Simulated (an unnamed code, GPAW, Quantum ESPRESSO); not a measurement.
# The (111) face of rock-salt SnSe (slab Sn5Se6): surface electronic structure, part 2 of 9

Aim: the bands that angle-resolved photoemission would see on the (111) face of rock-salt SnSe (slab Sn5Se6), and the vacuum level.

unnamed code, Quantum ESPRESSO 7.5 and GPAW 26.7.0; DFT, LDA, plane-wave PAW, default files, scalar-relativistic (the session's first sound run).

So far, work function, upper face (eV): step 3 (relaxing the atoms) 5.69. Also gap on the k-mesh (eV): step 2 (the crystal that the slab is cut from) 0.611.

## (4) Bands by layer (continued)

A(k,E), total over k along the path and E. Zero: Fermi level.

Ten even steps from '_' (0.1 eV⁻¹) to '@' (12.7 eV⁻¹), each cell a mean:
```
--------::....--::::----::------..::--==--::::::::..::::----
....::::----::..::::::::::::--::::----::::::::::::::::::....
----::..::::--::::--::--::::::::----::..........::::..::----
____..::::::::----::::------::----::::::::::::::__..::::____
____________....::::....--::::::........________....________
__________________..::..__........________........__________
______........________........____..................________
::----::::..::::::--------------::..................::--::::
--::......::::------::::--::::--::::....__________......::--
____....::::::........::::::....::::::..::::..........__..__
__............::--==##@@@@@@##++++++++++========------::..__
--------::::--==******########++==------------------::------
--::::..::--====--====..____::======--==========--::::....--
__..::--==--::::--::__________..::::--------------------::__
::::----::::::--..________________::..__..::::----====::::::
====--::--::..______________________........________..--==++
::::::..________________..______________....____..........::
____________________........::..____________........________
________________..::__________..::__________________________
____________..--::................::::::..........__________
__....::--++==::....................::::::::......::::::..__
++++====::..__........................::::..........::--++++
```
Columns: k along the path (Å⁻¹) from 0 to 2.33; rows upwards: E (eV) from -7.7 to 3.7.

A(k,E), top over k along the path and E. Zero: Fermi level.

Ten even steps from '_' (0.02 eV⁻¹) to '@' (3.14 eV⁻¹), each cell a mean:
```
::::----::..__..::::----------::..::----::........__..::::::
____..::----::__..::::::::::::::::::::::::..........::::..__
............::::..::::::::::....::::..____..................
____________..::::......::......................____________
________________......______....____________________________
____________________________________________________________
__________......__________________........__________________
::::::::::::::::--------::--------::..........__......::::::
::....................::--::............__________........::
______..................::::............::::..........______
__............::--++**@@@@@@##++++========------::::--::..__
==------::::--======--::....--==----::::::--------::::----==
::::......::----::::..________::::::::::::--------::::....::
__....::--::......______________......::..........::::::..__
....::::........__________________..______..........::::....
::::::......__________________________..______________..::::
..__________________________________________________________
____________________..........______________________________
________________....__________....__________________________
____________..::::................::::::..__________________
____..::--==::..__________________......::::......::::..____
==----::________________________________..............::--==
```
Columns: k along the path (Å⁻¹) from 0 to 2.33; rows upwards: E (eV) from -7.7 to 3.7.

A(k,E), middle over k along the path and E. Zero: Fermi level.

Ten even steps from '0' (0.03 eV⁻¹) to '9' (3.65 eV⁻¹), each cell a mean:
```
222210132111111212332222222122
001222112221223221211111121110
442122211223222113221111211244
002333333122121243222222002210
000000112211322211110000121000
000000000121011110000111100000
000011000001111000011110110000
122100011121111111110000002221
321111234311111221110000001123
011223211111111121111111110010
000110012368986444333333222100
212222235667677543322222221222
221112443330002343444443322012
012343212200000112333322222320
222211221000000001001222343122
332233100000000000100000001344
222200000000000000011100001122
000000000010001000000111111000
000000000000000010000000000000
000000011111111111111111100000
112224310000000001222110012211
433321111111111111121111111234
```
Columns: k along the path (Å⁻¹) from 0 to 2.33; rows upwards: E (eV) from -7.7 to 3.7.

Peaks of A(k,E) at the labelled points: for each region the eleven nearest the zero at most, each over 6 % of that point's highest, and the highest may be left out; weight and spread sum the levels within three half widths or 0.3 eV, so near peaks share levels. Peaks of the spectral function, the first 40 of 99 rows:

| point | weight on | E (eV) | A (1/eV) | weight near the peak | rms spread of levels (eV) |
| --- | --- | --- | --- | --- | --- |
| K | total | -4.32 | 6.423 | 3 | 0.079 |
| K | total | -4.16 | 9.347 | 3 | 0.079 |
| K | total | -3.84 | 4.771 | 1 | 0 |
| K | total | -2.92 | 8.817 | 3 | 0.085 |
| K | total | -2.76 | 5.659 | 3 | 0.085 |
| K | total | -2.14 | 10.43 | 3 | 0.035 |
| K | total | -0.68 | 9.558 | 3 | 0.052 |
| K | total | -0.14 | 8.197 | 2 | 0 |
| K | total | 2.38 | 10.23 | 3 | 0.037 |
| K | total | 3.22 | 4.507 | 1 | 0 |
| K | total | 3.56 | 8.347 | 2 | 0 |
| K | top | -4.32 | 1.521 | 0.494 | 0.08 |
| K | top | -4.18 | 1.022 | 0.494 | 0.08 |
| K | top | -3.84 | 1.166 | 0.268 | 0 |
| K | top | -2.92 | 1.327 | 0.503 | 0.09 |
| K | top | -2.76 | 1.136 | 0.503 | 0.09 |
| K | top | -2.16 | 3.042 | 0.842 | 0.031 |
| K | top | -0.68 | 1.673 | 0.455 | 0.04 |
| K | top | -0.14 | 1.667 | 0.409 | 0 |
| K | top | 2.36 | 0.873 | 0.261 | 0.038 |
| K | top | 3.22 | 0.97 | 0.222 | 0 |
| K | top | 3.56 | 1.605 | 0.385 | 0 |
| K | middle | -7.3 | 3.852 | 1.158 | 0.102 |
| K | middle | -4.64 | 3.792 | 0.967 | 0.015 |
| K | middle | -4.16 | 2.348 | 0.558 | 0.034 |
| K | middle | -3.84 | 1.56 | 0.345 | 0 |
| K | middle | -2.92 | 2.579 | 0.743 | 0.067 |
| K | middle | -2.14 | 1.824 | 0.515 | 0.035 |
| K | middle | -0.78 | 2.567 | 0.872 | 0.055 |
| K | middle | -0.14 | 1.432 | 0.343 | 0 |
| K | middle | 2.38 | 3.916 | 1.12 | 0.035 |
| K | middle | 3.22 | 0.913 | 0.196 | 0 |
| K | middle | 3.56 | 1.634 | 0.375 | 0 |
| Γ | total | -2 | 13.64 | 8 | 0.136 |
| Γ | total | -1.9 | 13.47 | 9 | 0.151 |
| Γ | total | -1.66 | 21.59 | 7 | 0.103 |
| Γ | total | -1.08 | 5.165 | 2 | 0.124 |
| Γ | total | -0.84 | 5.183 | 2 | 0.124 |
| Γ | total | -0.52 | 5.884 | 3 | 0.114 |
| Γ | total | -0.38 | 6.402 | 3 | 0.114 |

The DOS has structure finer than the step of the table below, so its rows give means over 1 eV, whole bins alone (the curve runs from -23.4 to 4.42 eV). Peaks (eV: height): total -21.3: 136; Se 4p -3.4: 5.72, -1.8: 9.47, -0.1: 4.23, 3.9: 2.65; Sn 5p -3.5: 2.62, -2.9: 2.66, 2.4: 4.88, 3.7: 6.00; Sn 5s -7.3: 5.17, -0.1: 1.73; Se 4s -12.7: 10.8.

DOS against E, zero at the Fermi level; means over each step; values in states/eV/cell:

| E (eV) | total | Se 4p | Sn 5p | Sn 5s | Se 4s | Sn 4d |
| --- | --- | --- | --- | --- | --- | --- |
| -22 | 4.48 | 0.00519 | 6.5e-4 | 5.0e-5 | 0.00343 | 4.47 |
| -21 | 45.5 | 0.0516 | 0.00586 | 4.4e-4 | 0.0298 | 45.4 |
| -20 | 0 | 0 | 0 | 0 | 0 | 0 |
| -19 | 0 | 0 | 0 | 0 | 0 | 0 |
| -18 | 0 | 0 | 0 | 0 | 0 | 0 |
| -17 | 0 | 0 | 0 | 0 | 0 | 0 |
| -16 | 0 | 0 | 0 | 0 | 0 | 0 |
| -15 | 0 | 0 | 0 | 0 | 0 | 0 |
| -14 | 0.939 | 0.0123 | 0.0955 | 0.157 | 0.673 | 3.5e-4 |
| -13 | 8.33 | 0.0529 | 1.08 | 0.369 | 6.80 | 0.0225 |
| -12 | 2.73 | 0.0112 | 0.261 | 0.0645 | 2.38 | 0.0130 |
| -11 | 0 | 0 | 0 | 0 | 0 | 0 |
| -10 | 0 | 0 | 0 | 0 | 0 | 0 |
| -9 | 0 | 0 | 0 | 0 | 0 | 0 |
| -8 | 2.06 | 0.696 | 0.0340 | 1.27 | 0.0525 | 0.00137 |
| -7 | 6.56 | 1.83 | 0.139 | 4.18 | 0.393 | 0.00352 |
| -6 | 1.26 | 0.307 | 0.0207 | 0.721 | 0.206 | 5.7e-4 |
| -5 | 2.21 | 1.19 | 0.821 | 0.137 | 0.0502 | 0.00130 |
| -4 | 5.66 | 3.51 | 1.90 | 0.144 | 0.0642 | 0.00575 |
| -3 | 8.65 | 5.97 | 2.27 | 0.220 | 0.123 | 0.0116 |
| -2 | 9.84 | 7.73 | 1.56 | 0.317 | 0.124 | 0.0190 |
| -1 | 4.81 | 3.36 | 0.632 | 0.690 | 0.0534 | 0.00685 |
| 0 | 4.85 | 2.83 | 0.714 | 1.13 | 0.0733 | 0.00421 |
| 1 | 1.82 | 0.346 | 1.13 | 0.103 | 0.174 | 8.2e-4 |
| 2 | 5.82 | 1.01 | 4.08 | 0.138 | 0.369 | 0.00232 |
| 3 | 6.43 | 1.43 | 4.18 | 0.138 | 0.198 | 0.00214 |

Simulated valence spectra by photon energy, shown to 13 eV, since a deeper line would dwarf them at some energies; the 100 % can be that line's tail at the edge; this run's widths, added to any smearing of the DOS itself: Gaussian 0.35 eV, Lorentzian 0.1 eV plus 0.05 an eV of depth. The intensity by binding energy, zero at the Fermi level; values in % of the maximum within 13 eV:

| binding energy (eV) | 21.2 eV | 60 eV | 900 eV | 1486.7 eV | 9251.7 eV |
| --- | --- | --- | --- | --- | --- |
| -1 | 1.29 | 6.05 | 2.80 | 2.50 | 1.03 |
| 0 | 28.4 | 25.0 | 34.1 | 32.7 | 19.5 |
| 1 | 39.3 | 27.6 | 45.5 | 43.9 | 23.6 |
| 2 | 97.3 | 59.8 | 97.9 | 92.2 | 38.6 |
| 3 | 71.8 | 42.4 | 78.1 | 75.3 | 33.8 |
| 4 | 41.0 | 27.0 | 47.8 | 46.6 | 22.1 |
| 5 | 14.8 | 16.8 | 21.6 | 21.4 | 11.9 |
| 6 | 6.43 | 19.8 | 19.1 | 19.4 | 17.5 |
| 7 | 18.9 | 37.5 | 53.7 | 56.1 | 57.0 |
| 8 | 7.27 | 22.3 | 22.2 | 22.7 | 20.9 |
| 9 | 1.14 | 19.4 | 7.97 | 7.35 | 4.59 |
| 10 | 0.529 | 23.0 | 8.48 | 7.69 | 4.45 |
| 11 | 0.330 | 30.5 | 13.1 | 12.3 | 8.55 |
| 12 | - | 67.5 | 47.2 | 47.9 | 43.9 |

Maxima picked by a test of local sharpness, so broad peaks and shoulders can be missing; peaks within 0.45 eV of a curve's cut are left out. Valence peaks, by row:

| photon energy (eV) | binding energy (eV) | height (% of the maximum within 13 eV) | main shell | its share (%) |
| --- | --- | --- | --- | --- |
| 21.2 | 7.1 | 19.2 | Se 4p | 96.79 |
| 21.2 | 1.85 | 100 | Se 4p | 95.28 |
| 21.2 | 0.3 | 41.8 | Se 4p | 93.86 |
| 60 | 21.25 | 7017 | Sn 4d | 99.99 |
| 60 | 12.5 | 100 | Se 4s | 56.31 |
| 60 | 7 | 37.55 | Sn 4d | 36.45 |
| 60 | 1.85 | 61.26 | Se 4p | 70.19 |
| 60 | 0.2 | 32.69 | Se 4p | 55.86 |
| 900 | 21.3 | 1664 | Sn 4d | 99.95 |
| 900 | 12.7 | 94.61 | Se 4s | 83.09 |
| 900 | 7.1 | 54.36 | Sn 5s | 50.74 |
| 900 | 1.85 | 100 | Se 4p | 85.75 |
| 900 | 0.3 | 50.71 | Se 4p | 69.61 |
| 1487 | 21.3 | 1314 | Sn 4d | 99.93 |
| 1487 | 12.7 | 100 | Se 4s | 85.48 |
| 1487 | 7.1 | 56.8 | Sn 5s | 55.11 |
| 1487 | 1.85 | 93.88 | Se 4p | 84.08 |
| 1487 | 0.35 | 49.21 | Se 4p | 66.64 |
| 9252 | 21.3 | 182.5 | Sn 4d | 99.58 |
| 9252 | 12.7 | 100 | Se 4s | 92.66 |
| 9252 | 7.1 | 57.78 | Sn 5s | 78.17 |
| 9252 | 1.85 | 39.08 | Se 4p | 67.87 |
| 9252 | 0.3 | 29.6 | Sn 5s | 47.92 |

The planar mean, electrostatic potential oscillates, so the rows of the table below give means over windows of 1 Å about each position, cut where the curve ends. Its maxima inside the range that stand out by 2 % of the span (Å: eV): 8.4: -0.0200, 9.4: -0.343, 11.7: -0.183, 12.7: -1.59, 15.2: -0.0644, 17.7: -1.59, 18.7: -0.183, 21.0: -0.343, 21.9: -0.0200. Its minima: 7.7: -4.60, 9.0: -1.31, 11.0: -3.91, 12.4: -1.83, 14.6: -1.86, 15.8: -1.86, 18.0: -1.83, 19.4: -3.91, 21.4: -1.31, 22.6: -4.60.

From the Fermi level. Planar mean, electrostatic potential against z; means over each step:

z (Å), planar mean, electrostatic potential (eV) and a bar from the least value:
```
        0       5.69 ##############################
        1       5.69 ##############################
        2       5.69 ##############################
        3       5.69 ##############################
        4       5.68 ##############################
        5       5.58 ##############################
        6       3.69 #######################
        7      -1.69 #####
        8      -2.42 ##
        9      -0.76 ########
       10      -1.59 #####
       11      -2.87 #
       12      -1.00 #######
       13      -1.65 #####
       14      -1.69 #####
       15      -0.89 ########
       16      -1.66 #####
       17      -1.66 #####
       18      -1.47 ######
       19      -1.84 ####
       20      -2.38 ###
       21      -0.91 ########
       22      -1.05 #######
       23      -3.15 
       24       1.61 ################
       25       5.36 #############################
       26       5.67 ##############################
       27       5.69 ##############################
       28       5.69 ##############################
       29       5.69 ##############################
       30       5.69 ##############################
```

Shapes are the site's partial DOS without matrix elements, which overweights lines from ligand s bands. Table of intensity by emission energy less the core level's binding energy, zero at the Fermi level; read off at these points; values in % of the unpolarised maximum:

| emission energy less the core level's binding energy (eV) | Se K-beta valence | Se K-beta valence, E along x | Se K-beta valence, E along y | Se K-beta valence, E along z | Se L3-N1 |
| --- | --- | --- | --- | --- | --- |
| -23.0 | 0.804 | 0.805 | 0.805 | 0.799 | 0.875 |
| -22.0 | 0.972 | 0.979 | 0.979 | 0.957 | 1.19 |
| -21.0 | 1.09 | 1.10 | 1.10 | 1.07 | 1.50 |
| -20.0 | 1.11 | 1.12 | 1.12 | 1.10 | 1.69 |
| -19.0 | 1.17 | 1.17 | 1.17 | 1.17 | 2.16 |
| -18.0 | 1.30 | 1.29 | 1.29 | 1.30 | 3.01 |
| -17.0 | 1.48 | 1.48 | 1.48 | 1.49 | 4.57 |
| -16.0 | 1.75 | 1.74 | 1.74 | 1.75 | 7.78 |
| -15.0 | 2.12 | 2.11 | 2.11 | 2.14 | 16.0 |
| -14.0 | 2.67 | 2.64 | 2.64 | 2.70 | 42.9 |
| -13.0 | 3.33 | 3.31 | 3.31 | 3.37 | 95.1 |
| -12.0 | 4.07 | 4.10 | 4.10 | 4.02 | 66.0 |
| -11.0 | 5.26 | 5.38 | 5.38 | 5.01 | 22.5 |
| -10.0 | 7.46 | 7.75 | 7.75 | 6.87 | 10.3 |
| -9.0 | 11.8 | 12.5 | 12.5 | 10.5 | 6.38 |
| -8.0 | 19.9 | 21.1 | 21.1 | 17.4 | 6.30 |
| -7.0 | 27.4 | 28.5 | 28.5 | 25.1 | 9.08 |
| -6.0 | 31.9 | 32.5 | 32.5 | 30.5 | 7.02 |
| -5.0 | 45.5 | 46.5 | 46.5 | 43.3 | 4.06 |
| -4.0 | 69.9 | 72.0 | 72.0 | 65.8 | 3.48 |
| -3.0 | 93.3 | 93.7 | 93.7 | 92.4 | 3.99 |
| -2.5 | 99.3 | 97.0 | 97.0 | 104 | 4.03 |
| -2.3 | 100.0 | 96.2 | 96.2 | 107 | 3.95 |
| -2.0 | 98.5 | 92.6 | 92.6 | 110 | 3.75 |
| -1.9 | 97.4 | 90.8 | 90.8 | 110 | 3.65 |
| -1.0 | 76.1 | 67.4 | 67.4 | 92.8 | 2.52 |
| 0.0 | 46.9 | 41.9 | 41.9 | 55.7 | 1.68 |
| 1.0 | 24.3 | 22.1 | 22.1 | 28.3 | 0.809 |

Sums over each group's atoms; left-over states aren't shared out by site. Site centres, by row:

| group | element | shell | occupied states | centre of occupied part (eV) | centre up to the window's top (eV) |
| --- | --- | --- | --- | --- | --- |
| layer 1 | Se | 4s | 1.839 | -11.82 | -10.87 |
| layer 1 | Se | 4p | 4.385 | -2.579 | -1.474 |
| layer 2 | Sn | 5s | 1.735 | -6.157 | -5.267 |
| layer 2 | Sn | 5p | 1.885 | -4.521 | 0.1391 |
| layer 2 | Sn | 4d | 9.997 | -21.17 | -21.17 |
| layer 3 | Se | 4s | 1.82 | -12.19 | -11.01 |
| layer 3 | Se | 4p | 4.404 | -3.25 | -2.255 |
| middle | Sn | 5s | 1.862 | -6.071 | -5.592 |
| middle | Sn | 5p | 1.806 | -4.318 | 0.2367 |
| middle | Sn | 4d | 9.998 | -21.38 | -21.38 |
| other layers | Sn | 5s | 5.336 | -6.144 | -5.396 |
| other layers | Sn | 5p | 5.585 | -4.636 | -0.02572 |
| other layers | Sn | 4d | 29.99 | -21.27 | -21.27 |
| other layers | Se | 4s | 7.324 | -12.08 | -11.02 |
| other layers | Se | 4p | 17.64 | -3.022 | -1.91 |

Recipe: projected DOS times atomic cross section and asymmetry factor (unpolarised light, 54.7° from the beam), occupied states only, Fermi edge at 77 K, a Lorentzian width of 0.1 eV growing by 0.05 eV per eV of binding energy, and a resolution of 0.35 eV. Each atom is damped by exp[−depth/(λ cos θ)], θ = 60° from the normal, λ from the universal curve. Curves are cut 10 eV under the photon energy, above any shell that the free atom's threshold puts out of reach, or at the lower edge of the window: 11.2 eV at 21.2 eV, 23.4 eV at 60 eV, 23.4 eV at 900 eV, 23.4 eV at 1486.7 eV and 23.4 eV at 9251.7 eV. Matrix elements of the solid and inelastic losses aren't modelled, nor non-dipole terms, which matter above 3 keV.

How the area divides among the shells (%):

| shell | 21.2 eV | 60 eV | 900 eV | 1486.7 eV | 9251.7 eV |
| --- | --- | --- | --- | --- | --- |
| Se 4s | 0.0 | 0.8 | 4.2 | 5.6 | 24.1 |
| Se 4p | 92.2 | 0.9 | 7.6 | 8.6 | 11.8 |
| Sn 5s | 0.1 | 0.2 | 1.8 | 2.5 | 14.4 |
| Sn 5p | 7.7 | 0.1 | 1.2 | 1.6 | 4.6 |
| Sn 4d | 0.0 | 98.0 | 85.2 | 81.8 | 45.2 |

Regions along c: top from 21.1 to 27.3 Å, middle from 13.0 to 17.4 Å.

States with weight above 0.08 nearest the zero at K of the zone, within the window kept, -8.0 to 3.8 eV (levels that the program groups as degenerate share a row):

| E (eV) | weight, total | weight, top | weight, middle |
| --- | --- | --- | --- |
| -2.93 | 2.00 | 0.28 | 0.62 |
| -2.75 | 1.00 | 0.22 | 0.12 |
| -2.16 | 2.00 | 0.65 | 0.36 |
| -2.08 | 1.00 | 0.19 | 0.16 |
| -0.79 | 1.00 | 0.07 | 0.50 |
| -0.68 | 2.00 | 0.38 | 0.38 |
| -0.13 | 2.00 | 0.41 | 0.34 |
| 2.31 | 1.00 | 0.11 | 0.31 |
| 2.39 | 2.00 | 0.15 | 0.81 |
| 3.21 | 1.00 | 0.22 | 0.20 |

States with weight above 0.08 nearest the zero at Γ of the zone, within the window kept, -8.0 to 3.8 eV (levels that the program groups as degenerate share a row):

| E (eV) | weight, total | weight, top | weight, middle |
| --- | --- | --- | --- |
| -1.66 | 2.00 | 0.94 | 0.04 |
| -1.65 | 1.00 | 0.06 | 0.40 |
| -1.08 | 1.00 | 0.22 | 0.14 |
| -0.84 | 1.00 | 0.28 | 0.10 |
| -0.53 | 1.00 | 0.31 | 0.18 |
| -0.39 | 1.00 | 0.33 | 0.05 |
| -0.25 | 1.00 | 0.17 | 0.17 |
| 0.13 | 1.00 | 0.05 | 0.42 |
| 1.35 | 1.00 | 0.07 | 0.28 |
| 1.49 | 2.00 | 0.11 | 0.80 |

States with weight above 0.08 nearest the zero at M of the zone, within the window kept, -8.0 to 3.8 eV (levels that the program groups as degenerate share a row):

| E (eV) | weight, total | weight, top | weight, middle |
| --- | --- | --- | --- |
| -2.04 | 1.00 | 0.26 | 0.12 |
| -1.74 | 1.00 | 0.32 | 0.09 |
| -1.70 | 1.00 | 0.12 | 0.39 |
| -1.56 | 1.00 | 0.14 | 0.28 |
| -1.24 | 1.00 | 0.29 | 0.15 |
| -0.39 | 1.00 | 0.23 | 0.19 |
| 0.56 | 1.00 | 0.20 | 0.23 |
| 0.85 | 1.00 | 0.14 | 0.34 |
| 2.00 | 1.00 | 0.19 | 0.17 |
| 2.05 | 1.00 | 0.06 | 0.42 |

The largest force component on a free atom is 0.009 eV/Å, so the atoms are at rest for these settings too. At the Fermi level the DOS is 6.89 states/eV a cell, and on the broadened curves Se 4p holds 58 % of the total there.

Measured cost: 50 s on 4 threads of Arm Neoverse V1, shared host (unnamed code, SCF, states at listed k-points and DOS, LDA, Sn5Se6, 11 atoms, k-mesh 12×12×1, cutoff 420 eV).

[end of part 2 of 9]

[Logs are printed without paths, hosts, clocks, repeated set-up lines and the standing remarks that a program may print on its own settings, such as how far it seeks lower states.]

[Hosts, paths, dates, database ids (printed as entryN), source tags and the programs' standing remarks are cut or masked in the printed files.]

[Maps of the electrostatic potential energy from the unnamed code leave out the sawtooth potential of an applied field or a dipole correction, so their vacuum need not be flat; work functions include it.]
